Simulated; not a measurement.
# Charge state +1 of Se_P in GaP (F-43m)

One charge state (+1) of a substitutional impurity in GaP (F-43m), run in a cell of 54 host atoms with 1 P taken out and 1 Se put in.

Main program and level: unnamed code; plane-wave PAW DFT, r2SCAN and HSE06; relaxation and single points of a defect supercell at fixed charge in a uniform background.

Report form: the programs' logs are mostly left out.

### Step 1. Starting point

The cell holds 54 atoms: 27 Ga, 26 P and 1 Se. Its edges and angles: a = 11.565 Å, b = 11.565 Å, c = 11.565 Å, α = 60.0°, β = 60.0°, γ = 60.0°. It derives from GaP (space group F-43m). Nearest the centre at fractional (0.583, 0.583, 0.250): Se26 at 0.00 Å, Ga33 at 2.36 Å, Ga45 at 2.36 Å, Ga49 at 2.36 Å, Ga51 at 2.36 Å, P8 at 3.85 Å, P20 at 3.85 Å, P10 at 3.85 Å. The cell carries charge +1.

As a file:

```xyz
54
Lattice="0.0000 8.1774 8.1774 8.1774 0.0000 8.1774 8.1774 8.1774 0.0000" Properties=species:S:1:pos:R:3 pbc="T T T"
Ga    0.0000    0.0000    0.0000
P     4.0887    4.0887    4.0887
Ga    2.7258    2.7258    0.0000
P     6.8145    6.8145    4.0887
Ga    5.4517    5.4517    0.0000
P     9.5404    9.5404    4.0887
Ga    2.7258    0.0000    2.7258
P     6.8145    4.0887    6.8145
Ga    5.4516    2.7258    2.7258
P     9.5403    6.8145    6.8145
Ga    8.1774    5.4517    2.7258
P    12.2662    9.5404    6.8145
Ga    5.4517    0.0000    5.4517
P     9.5404    4.0887    9.5404
Ga    8.1774    2.7258    5.4517
P    12.2662    6.8145    9.5404
Ga   10.9033    5.4517    5.4517
P    14.9920    9.5404    9.5404
Ga    0.0000    2.7258    2.7258
P     4.0887    6.8145    6.8145
Ga    2.7258    5.4516    2.7258
P     6.8145    9.5403    6.8145
Ga    5.4517    8.1774    2.7258
P     9.5404   12.2662    6.8145
Ga    2.7258    2.7258    5.4516
Se    6.8145    6.8145    9.5403
Ga    5.4516    5.4516    5.4516
P     9.5403    9.5403    9.5403
Ga    8.1774    8.1774    5.4516
P    12.2662   12.2662    9.5403
Ga    5.4517    2.7258    8.1774
P     9.5404    6.8145   12.2662
Ga    8.1774    5.4516    8.1774
P    12.2662    9.5403   12.2662
Ga   10.9033    8.1774    8.1774
P    14.9920   12.2662   12.2662
Ga    0.0000    5.4517    5.4517
P     4.0887    9.5404    9.5404
Ga    2.7258    8.1774    5.4517
P     6.8145   12.2662    9.5404
Ga    5.4517   10.9033    5.4517
P     9.5404   14.9920    9.5404
Ga    2.7258    5.4517    8.1774
P     6.8145    9.5404   12.2662
Ga    5.4516    8.1774    8.1774
P     9.5403   12.2662   12.2662
Ga    8.1774   10.9033    8.1774
P    12.2662   14.9920   12.2662
Ga    5.4517    5.4517   10.9033
P     9.5404    9.5404   14.9920
Ga    8.1774    8.1774   10.9033
P    12.2662   12.2662   14.9920
Ga   10.9033   10.9033   10.9033
P    14.9920   14.9920   14.9920
```

Known beforehand: the electronic dielectric constant, 10.68, and the static one, 12.72, computed on the host (DFPT, PBEsol).

The cell's shortest repeat is 11.6 Å.

### Step 2. Relaxation, r2SCAN

Each atom starts 0.05 Å or so off its site in a random direction: a symmetric start keeps its symmetry, and would miss off-centre moves and Jahn–Teller distortions. Forces are taken on a 2×2×2 shifted mesh. The cell holds 1 electron fewer than the neutral one, with a uniform background that keeps it neutral on the whole.

File qp1.relax/input.yaml:

```yaml
crystal:
  lattice:
    - [0.0, 2.7258125, 2.7258125]
    - [2.7258125, 0.0, 2.7258125]
    - [2.7258125, 2.7258125, 0.0]
  atoms:
    - { symbol: Ga, position: [0.0, 0.0, 0.0] }
    - { symbol: P, position: [0.75, 0.75, 0.75] }
  supercell: [3, 3, 3]
  defects: [{ substitution: { at: 25, symbol: Se } }]
total_charge: 1
basis:
  ecutwfc: 500
  xc_grid: 2
hamiltonian:
  xc: r2scan
  pseudopotentials: { kind: paw, paw: { folder: soft_1 } }
kpoints:
  mp_grid: { grid: [2, 2, 2], shift: [0.5, 0.5, 0.5] }
scf:
  occupations: { method: fixed }
  max_iter: 60
output:
  forces: true
  charged_corrections:
    epsilon: 10.68
    static_epsilon: 12.72
    defect_position: [0.583333, 0.583333, 0.25]
relax:
  f_tol: 0.02
  max_steps: 60
  random_displacement: { amplitude: 0.05, seed: 155 }
checkpoint:
  write: "../qp1.relax.run"
  compress: false
  write_wavefunctions: true
  write_every: 100000
```

Launch:

```console
$ dft run input.yaml --threads 32 --pin off --max-ram 84787MiB --backend cuda --events-out ev --progress --plain --runs-dir out --max-vram 78GiB
```

Elapsed: 6.8 s, on 1 × NVIDIA GB200 with 32 threads of Arm Neoverse V2, shared host; peak memory 3.1 GiB; 27 s of CPU time.

Step by step:

```tsv
step	energy less that of the first step (eV)	largest force component (eV/Å)
1	0.0000	1.8737
2	-1.4961	0.4774
3	-1.6443	0.0181
4	-1.6443	0.0180
```

The atoms that moved most (Å, from the sites as typed, ahead of the random displacement, the mean shift of all atoms taken out):

```tsv
atom	dx	dy	dz	length
Ga33	0.093	-0.092	-0.095	0.162
Ga51	0.092	0.092	0.091	0.159
Ga45	-0.092	0.091	-0.092	0.159
Ga49	-0.091	-0.089	0.090	0.156
P10	0.012	0.017	-0.011	0.024
P8	-0.016	-0.012	-0.011	0.022
P20	-0.011	-0.016	-0.010	0.022
P48	-0.011	0.016	0.010	0.022
```

The largest force component ends at 0.0180 eV/Å, within the tolerance of 0.02 eV/Å. The energy fell by 1.64 eV, counted from the randomly displaced start.

Neighbours of Se26 at the end:

```tsv
atom	distance (Å)
Ga49	2.518
Ga51	2.519
Ga45	2.520
Ga33	2.521
P14	3.867
P36	3.867
P22	3.868
P32	3.869
P28	3.870
P10	3.870
P44	3.870
P38	3.870
P30	3.871
P8	3.871
P20	3.871
P48	3.872
```

### Step 3. Levels and charges at this geometry

This run also reports how far each state near the gap is spread.

File qp1.semi/input.yaml:

```yaml
crystal:
  checkpoint: "../qp1.relax.run"
  host: checkpoint
total_charge: 1
basis:
  ecutwfc: 500
  xc_grid: 2
hamiltonian:
  xc: r2scan
  pseudopotentials: { kind: paw, paw: { folder: soft_1 } }
kpoints:
  mp_grid: { grid: [2, 2, 2], shift: [0.5, 0.5, 0.5] }
scf:
  occupations: { method: fixed }
  max_iter: 60
output:
  forces: true
  charged_corrections:
    epsilon: 10.68
    static_epsilon: 12.72
    defect_position: [0.583333, 0.583333, 0.25]
  eigenvalues: true
  eigenstates: { localisation: true }
checkpoint:
  read: "../qp1.relax.run"
  write: "../qp1.semi.run"
  compress: false
  write_wavefunctions: false
  write_every: 100000
```

The job ended after 3.4 s (1 × NVIDIA GB200 with 32 threads; peak memory 2 GiB).

States next to the filling edge at the first k-point, on the run's own zero (eigenstates.tsv). The participation number counts the atoms that a state is spread over, of 54; bands count from 0.

```tsv
spin	band	energy (eV)	occupation	participation	largest share on	share
both	242	6.002	2.00	40.2	P10	0.04
both	243	6.048	2.00	43.6	P52	0.04
both	244	6.231	2.00	44.4	P52	0.03
both	245	6.232	2.00	44.4	P52	0.03
both	246	6.801	2.00	41.4	P42	0.03
both	247	6.801	2.00	41.4	P4	0.03
both	248	8.874	0.00	28.0	Ga33	0.07
both	249	9.078	0.00	48.1	P6	0.03
both	250	9.120	0.00	53.3	Ga45	0.02
both	251	9.120	0.00	53.3	Ga49	0.03
both	252	9.266	0.00	40.7	Se26	0.05
```

Under r2SCAN at the first k-point of a 2×2×2 shifted mesh, the highest filled state is spread over 41 of 54 atoms, and the lowest empty one, 2.07 eV above it, is spread over 28 of 54 atoms.

### Step 4. Single point, HSE06

Exact exchange opens the gap and lessens the self-interaction that spreads bound carriers; this run is a single point, since a relaxation would cost many times more. This run also reports how far each state near the gap is spread.

qp1.hybm/input.yaml, as its differences from qp1.semi/input.yaml of step 3:

```diff
@@ -5,6 +5,6 @@
 basis:
-  ecutwfc: 500
+  ecutwfc: 420
   xc_grid: 2
 hamiltonian:
-  xc: r2scan
+  xc: hse06
   pseudopotentials: { kind: paw, paw: { folder: soft_1 } }
@@ -24,4 +24,3 @@
 checkpoint:
-  read: "../qp1.relax.run"
-  write: "../qp1.semi.run"
+  write: "../qp1.hybm.run"
   compress: false
```

Wall time 20 s (1 × NVIDIA GB200 with 32 threads); peak memory 4.2 GiB.

Under HSE06 at a 2×2×2 shifted mesh the largest force component on this structure is 0.03 eV/Å.

Under HSE06 at the first k-point of a 2×2×2 shifted mesh, the highest filled state is spread over 41 of 54 atoms, and the lowest empty one, 2.52 eV above it, is spread over 28 of 54 atoms.

From the caveats of place-levels on the HSE06 run of this state at a 2×2×2 shifted mesh, each cut to its opening words:

- charge +1: how wide its charge is, is not read beside other atoms or cores, and a band state would take no correction

### Step 5. Outcome

| Quantity | Value |
| --- | --- |
| charge | +1 |
| total moment | none, the run has no spin polarisation |
| energy gained in the first finished relaxation of this state as set up | 1.64 eV, from the randomly displaced start |
| largest displacement from the ideal sites (r2SCAN) | 0.16 Å |
| neighbours of Se26 (r2SCAN) | Ga 2.52, Ga 2.52, Ga 2.52, Ga 2.52, P 3.87, P 3.87, P 3.87, P 3.87, P 3.87, P 3.87, P 3.87, P 3.87, P 3.87, P 3.87 Å |
| correction by place-levels, image charge and alignment (HSE06) | 0.23 eV |
| move of Se26 off its site | 0.00 Å |
| highest filled state at the first k-point (r2SCAN, 2×2×2 shifted mesh) | spread over 41 of 54 atoms |
| lowest empty state at the first k-point (r2SCAN, 2×2×2 shifted mesh) | 2.07 eV above it, spread over 28 of 54 atoms |
| highest filled state at the first k-point (HSE06, 2×2×2 shifted mesh) | spread over 41 of 54 atoms |
| lowest empty state at the first k-point (HSE06, 2×2×2 shifted mesh) | 2.52 eV above it, spread over 28 of 54 atoms |

**Reading.** At charge +1 the cell relaxes by 1.64 eV from its start (a figure that depends in part on that start) in its first finished relaxation; after the last one (r2SCAN) atoms stand up to 0.16 Å from the ideal sites; at the first k-point (r2SCAN, 2×2×2 shifted mesh) the highest filled state is spread over 41 of 54 atoms and the lowest empty one lies 2.07 eV above it. place-levels (HSE06) holds charge +1 at 0 μB, and puts (+1/0) at 2.19 eV above the valence top, with a gap of 2.29 eV. The energy fell by 1.644 eV from the randomly displaced start; against the sites as typed, Ga33 ends farthest off, by 0.16 Å, once the mean shift is taken out. What this leaves open (r2SCAN results): r2SCAN makes the gap too small and tends to spread out bound carriers.

[Logs are printed without paths, hosts, clocks, repeated set-up lines and the standing remarks that a program may print on its own settings, such as how far it seeks lower states.]

[Hosts, paths, dates, database ids (printed as entryN), source tags and the programs' standing remarks are cut or masked in the printed files.]

[A defect's name tells the site on which it was built; relaxed atoms can leave that site.]

[For some hosts the program warned that the k-mesh of the response run may be too coarse for force constants and the static dielectric constant; such warnings are not shown here.]
